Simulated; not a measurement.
# Rb_K in KS (P-62m), charge +1, part 2 of 2

How does the lattice of KS (P-62m) respond to Rb_K at charge +1, and which states lie at the filling edge? The model is a cell of 24 host atoms with 1 K taken out and 1 Rb put in.

Plane-wave PAW DFT, PBEsol; relaxation and single points of a defect supercell at fixed charge in a uniform background.

So far: Set-up; Relaxing the atoms, PBEsol.

## Step 3: Levels and charges at this geometry

Level of this step: plane-wave PAW DFT, PBEsol; single point of a charged defect supercell on the structure relaxed with PBEsol; PAW set soft_1.

The relaxed structure is kept and the sampling changed to a 2×2×2 shifted mesh. This run also reports how far each state near the gap is spread, and the spin density at the nuclei.

The sampling is now a 2×2×2 shifted mesh.

Input file qp1_M1.point/input.yaml:

```yaml
crystal:
  checkpoint: "../qp1_M1.relax.run"
  host: checkpoint
total_charge: 1
basis:
  ecutwfc: 420
  xc_grid: 2
hamiltonian:
  xc: pbesol
  pseudopotentials: { kind: paw, paw: { folder: soft_1 }, xc_functional: pbe }
kpoints:
  mp_grid: { grid: [2, 2, 2], shift: [0.5, 0.5, 0.5] }
magnetization:
  spin_polarized: true
  initial_magnetization: 1
  spin_locking: { lock_magnetization: hard }
scf:
  occupations: { method: fermi_dirac, width: 0.01 }
  max_iter: 80
output:
  forces: true
  eigenvalues: true
  charged_corrections:
    epsilon: [2.94, 2.94, 3.85]
    static_epsilon: [5.17, 5.17, 7.31]
    defect_position: [0.345182, 0.654818, 0.654818]
  eigenstates: { localisation: true }
  populations: true
  efg: {}
checkpoint:
  read: "../qp1_M1.relax.run"
  write: "../qp1_M1.point.run"
  compress: false
  write_wavefunctions: false
  write_every: 100000
```

Command:

```bash
$ dft run input.yaml --threads 4 --pin off --max-ram 15073MiB --backend cpu --events-out ev --progress --plain --runs-dir out
```

Numbers of over 12 decimals in the logs are rounded to 6 here.

Log:

```text
[...]
crystal.checkpoint: the structure is that of <dir>, a `relax` run, at its step 7: its result, under pbesol at a charge of 1 e; 24 atoms read, 0 with a starting moment; crystal.structure_sha256 for this input is
Rb: output.efg is read without spin–orbit coupling, which moves field gradients at and beside such atoms by some per cent and up to a factor of two; PAW files take it under magnetization.noncollinear and magnetization.spin_orbit
[...]
Crystal: 24 atoms, lattice volume = 708.515 Å³
Basis set: ecut = 420 eV, 13781 PW (Γ), exchange–correlation on 144×144×120 points (8 copies of the dense FFT grid, shifted against one another)
Bands: 114, of which v1, the nominal top of the filled ones, is band 90 counted from 1 (89 counted from 0)
Symmetry: 1 space group operations
[...]
k-points: 4 of 8 (time reversal used)
[...]
Stability of the state it starts from, as read at its close in the collinear treatment: not read negative (Ritz values of 1 − χ₀K, real part plus size of imaginary part, from 0.94 to 0.96, by its mixing steps under no symmetry); [...]
Starting moments: Σ|m| = 1 μB on 24 of 24 sites; this step starts from the density that it was given
[...]
iter 1 solved again at ethr=1.37e-5 eV; its pass at ethr=3.10e-3 eV (dr2=2.45e-2 eV) is discarded
[...]
SCF iter  12: F=-30538.535376 eV  HF=-30538.535376 eV  |F-HF|=3.65e-9  |Δ(HF+E_count)|=   1.16e-8  Δρ=3.68e-7 (↑1.08e-7 ↓3.68e-7)  dr2=5.11e-9  dr2_m=1.72e-10  M=1.000 μB ∫|m|=1.031 μB  ethr=2.60e-12  ⟨swp⟩=3.4  Hψ=2239  notcnv=0
SCF 1 converged in 12 iterations: F = -30538.535376 eV  dr2 = 5.11e-9
[...]
SCF converged after 12 iterations
[...]
Magnetization: 1.0000 μB (90.0000 up, 89.0000 down)
Absolute magnetization: 1.0311 μB (∫|ρ↑−ρ↓|, with the PAW one-centre terms)
[...]
Per-site moments (μB) at R_I (Å): [(0.00139985, 1.318149), (0.00141953, 1.317917), (0.00169902, 1.318466), [... 21 left out ...]
Free energy (F): -30538.535376 eV
[...]
Internal energy: -30538.529249 eV  (E = F + TS)
E sigma→0 (E₀):  -30538.532313 eV
Entropy (-TS):   -0.006127 eV (-0.255 meV/atom)
Fermi energy:    3.725563 (↑ 4.709941, ↓ 3.725563) eV
[...]
--- Forces (eV/Å), atoms counted from 1 ---
  atom   1  K     -0.01208537    -0.02902353    -0.00284182
  atom   2  K     -0.01097309    -0.03044488     0.00344636
  [... 2 atoms left out ...]
  atom   5  K     -0.01432186    -0.04143849    -0.00075815
  atom   6  K     -0.01476343    -0.04038544     0.00269756
  [... 4 atoms left out ...]
  atom  11  Rb     0.03605232     0.05159455    -0.00003211
  [... 1 atom left out ...]
  atom  13  S      0.00200232    -0.02018532     0.15257808
  [... 1 atom left out ...]
  atom  15  S      0.00268276    -0.02168026    -0.15478984
  [... 1 atom left out ...]
  atom  17  S     -0.01243080     0.00708444    -0.16361140
  [... 1 atom left out ...]
  atom  19  S     -0.01064170     0.00622867     0.16190036
  [... 1 atom left out ...]
  atom  21  S     -0.01835903    -0.01099181     0.14512510
  [... 2 atoms left out ...]
  atom  24  S     -0.02166530    -0.00753519    -0.14418548
  max |Σ_I F_I| component: 4.53e-6 eV/Å
--- PAW observables at the nuclei: V_zz in 10²¹ V/m², potentials from the cell's mean, atoms counted from 1 ---
  atom   1  K  V_zz =    -0.387822   η = 0.9605   by run symmetry: allowed
            electrostatic potential = -2063.092034 V   contact ρ = 34984.884049 e/Å³   contact ρ_s (e/Å³): all electrons -0.019187, valence -0.018602
  [... 6 lines on atoms farther from the defect left out ...]
  atom   5  K  V_zz =    -0.262616   η = 0.6437   by run symmetry: allowed
[...]
atom   6  K  V_zz =    -0.268273   η = 0.6303   by run symmetry: allowed
[...]
atom  11  Rb V_zz =    -0.781715   η = 0.5885   by run symmetry: allowed
[...]
atom  13  S  V_zz =   +26.424685   η = 0.0375   by run symmetry: allowed
[...]
atom  15  S  V_zz =   +26.421335   η = 0.0351   by run symmetry: allowed
[...]
atom  17  S  V_zz =   +26.309796   η = 0.0734   by run symmetry: allowed
[...]
atom  19  S  V_zz =   +26.272163   η = 0.0732   by run symmetry: allowed
[...]
atom  21  S  V_zz =   +25.859312   η = 0.0686   by run symmetry: allowed
[...]
atom  24  S  V_zz =   +25.823835   η = 0.0676   by run symmetry: allowed
[...]
F Makov-Payne    = n/a  (the rows are of the electrons' constant alone; dft place-levels tells what screens the charge)
[...]
--- Band table (eV; the first three rows and the last of 8) ---
[...]
[... further k-points left out ...]
--- Löwdin populations: 24 sites ---
  site symbol       q [e]    m [muB]
     0      K      8.2557    -0.0010
     1      K      8.2557    -0.0009
  [... 2 atoms left out ...]
     4      K      8.2558    -0.0008
     5      K      8.2557    -0.0007
  [... 4 atoms left out ...]
    10     Rb      8.2102    -0.0000
  [... 1 atom left out ...]
    12      S      6.5594     0.0782
  [... 1 atom left out ...]
    14      S      6.5591     0.0783
  [... 1 atom left out ...]
    16      S      6.5540     0.0850
  [... 1 atom left out ...]
    18      S      6.5531     0.0868
  [... 1 atom left out ...]
    20      S      6.5615     0.0794
  [... 2 atoms left out ...]
    23      S      6.5611     0.0805
  spilling = 0.007504 (of n_electrons = 179.000000)
```

Elapsed: 48 s, on 4 threads of Arm Neoverse V1, shared host; peak memory 1.9 GiB; 3.1 min of CPU time.

In the SCF lines HF is the Harris–Foulkes energy and dr2 the Hartree energy of the density residual, in eV; the loop may stop once dr2 is under the threshold and the program's other checks hold. Hψ counts applications of the Hamiltonian.

Under PBEsol at a 2×2×2 shifted mesh the largest force component on this structure is 0.16 eV/Å, so it isn't at rest in these settings.

States next to the filling edge at the first k-point, on the run's own zero (eigenstates.tsv). The participation number counts the atoms that a state is spread over, of 24; bands count from 0.

```csv
spin,band,energy (eV),occupation,participation,largest share on,share
down,82,3.407,1.00,7.5,S24,0.19
down,83,3.507,1.00,14.4,S15,0.10
down,84,3.521,1.00,14.5,S13,0.11
down,85,3.528,1.00,10.0,S16,0.16
down,86,3.577,1.00,14.6,S20,0.09
down,87,3.618,1.00,14.6,S15,0.10
down,88,3.746,0.11,14.3,S16,0.09
down,89,3.777,0.01,14.4,S18,0.08
down,90,5.954,0.00,10.4,S13,0.12
down,91,5.991,0.00,12.6,S17,0.11
down,92,6.011,0.00,7.0,S21,0.19
up,84,3.437,1.00,12.1,S19,0.15
up,85,3.445,1.00,11.3,S20,0.13
up,86,3.495,1.00,14.0,S14,0.10
up,87,3.541,1.00,14.5,S17,0.10
up,88,3.674,1.00,14.3,S14,0.08
up,89,3.678,1.00,14.4,S22,0.08
up,90,5.921,0.00,10.6,S14,0.12
up,91,5.958,0.00,12.5,S17,0.11
up,92,5.980,0.00,6.8,S21,0.19
up,93,6.654,0.00,22.1,Rb11,0.06
up,94,7.415,0.00,22.7,S24,0.06
```

Löwdin populations of the atoms near the centre, and their excess over far atoms of the same element, which can also hold differences between inequivalent host sites (the log counts sites from 0):

```csv
atom,distance from the centre (Å),electrons,excess
Rb11,0.04,8.210,-
S17,3.18,6.554,0.001
S19,3.18,6.553,0.000
S15,3.19,6.559,0.006
S13,3.19,6.559,0.006
S21,3.25,6.561,0.008
S24,3.25,6.561,0.008
K6,3.99,8.256,0.005
```

The largest moments in the atoms' spheres: S20 0.04, S18 0.04, S19 0.04, S17 0.04, S14 0.04, S16 0.04 μB.

Isotropic hyperfine couplings from the contact spin densities (Fermi contact term with core polarisation, no dipolar part), the largest:

```csv
atom,isotope,distance from the centre (Å),contact spin density (e/Å³),A (MHz)
Rb11,85Rb,0.04,-0.0234,-1.5
S23,33S,4.74,0.0185,0.9
S22,33S,4.74,0.0178,0.9
S20,33S,5.50,0.0172,0.9
S19,33S,3.18,0.0166,0.8
S18,33S,5.50,0.0163,0.8
S16,33S,5.49,0.0158,0.8
S14,33S,5.49,0.0156,0.8
S17,33S,3.18,0.0156,0.8
S15,33S,3.19,0.0151,0.8
```

## Step 4: A series in k-mesh

Input file qp1_M1.s0/input.yaml:

```yaml
crystal:
  checkpoint: "../qp1_M1.relax.run"
  host: checkpoint
total_charge: 1
basis:
  ecutwfc: 420
  xc_grid: 2
hamiltonian:
  xc: pbesol
  pseudopotentials: { kind: paw, paw: { folder: soft_1 }, xc_functional: pbe }
kpoints:
  mp_grid: { grid: [1, 1, 1] }
magnetization:
  spin_polarized: true
  initial_magnetization: 1
  spin_locking: { lock_magnetization: hard }
scf:
  occupations: { method: fixed }
  max_iter: 80
output:
  forces: true
  eigenvalues: true
  charged_corrections:
    epsilon: [2.94, 2.94, 3.85]
    static_epsilon: [5.17, 5.17, 7.31]
    defect_position: [0.345182, 0.654818, 0.654818]
checkpoint:
  read: "../qp1_M1.relax.run"
  write: "../qp1_M1.s0.run"
  compress: false
  write_wavefunctions: false
  write_every: 100000
```

Single points on the same structure, on Arm Neoverse V1, shared host:

```csv
setting,threads,energy less the last (eV),largest force (eV/Å),SCF cycles,time,peak memory (GiB)
1x1x1 Gamma,4,0.3644,0.007,2,2.5 s,0.83
1x1x1 quarter point,4,0.0234,0.165,12,13 s,1.2
1x1x1 zone corner,4,-0.2384,0.346,18,7.7 s,1.1
2x2x2 Gamma,4,0.0002,0.166,13,37 s,2.4
3x3x3 Gamma,4,0.0000,0.160,12,2.4 min,2.8
```

From the caveats of place-levels on the PBEsol run of this state at a 2×2×2 shifted mesh, each cut to its opening words:

- charge +1 (1 μB): it parts from the run at its places by a charge that spreads by about 3.3 Å along one vector (1.2 Å or more is wide), by its potential at epsilon [2.94, 2.94, [...]
- charge +1 (1 μB): a band-filling correction moves a carrier to the host's band edge, which changes its energy by -0.370 eV

## Step 5: Summary of results

| Property | Result |
| --- | --- |
| charge | +1 |
| total moment | 1.00 μB, locked in the input |
| energy gained in the first finished relaxation of this state as set up | 0.24 eV, from the randomly displaced start |
| largest displacement from the ideal sites | 0.09 Å |
| neighbours of Rb11 | S 3.19, S 3.19, S 3.22, S 3.22, S 3.22, S 3.22 Å |
| move of Rb11 off its site | 0.04 Å |
| states at the filling edge | filled in part |

**Reading.** At charge +1 the cell relaxes by 0.24 eV from its start (a figure that depends in part on that start) in its first finished relaxation; after the last one (PBEsol) atoms stand up to 0.09 Å from the ideal sites. place-levels (PBEsol) holds charge +1 at 1 μB, and puts (+1/0) at -0.02 eV (with band filling) above the valence top, with a gap of 1.42 eV. The energy fell by 0.237 eV from the randomly displaced start; against the sites as typed, S15 ends farthest off, by 0.09 Å, once the mean shift is taken out. Against a neutral run at the same places, place-levels reads the difference in charge as wide (3.28 Å where it is widest against the cell, wide from 1.18 Å); the carrier so read can be that of either run. Under PBEsol at a 2×2×2 shifted mesh, some levels at the filling edge are filled in part, under a smearing of 0.01 eV. Under PBEsol at a 2×2×2 shifted mesh, the place-levels run that reads this state adds a band-filling term of -0.37 eV, which it does where it finds carriers beyond a band edge of the host. Under PBEsol the spin or a carrier reads as spread out; as far as it is, those hyperfine couplings shrink as the cell grows and aren't those of a centre alone. Keep in mind: the images are only 8.5 Å apart; PBEsol makes the gap too small and tends to spread out bound carriers; force components of up to 0.16 eV/Å remain in a run at the final settings.

[Logs are printed without paths, hosts, clocks, repeated set-up lines and the standing remarks that a program may print on its own settings, such as how far it seeks lower states.]

[Hosts, paths, dates, database ids (printed as entryN), source tags and the programs' standing remarks are cut or masked in the printed files.]

[A defect's name tells the site on which it was built; relaxed atoms can leave that site.]

[For some hosts the program warned that the k-mesh of the response run may be too coarse for force constants and the static dielectric constant; such warnings are not shown here.]
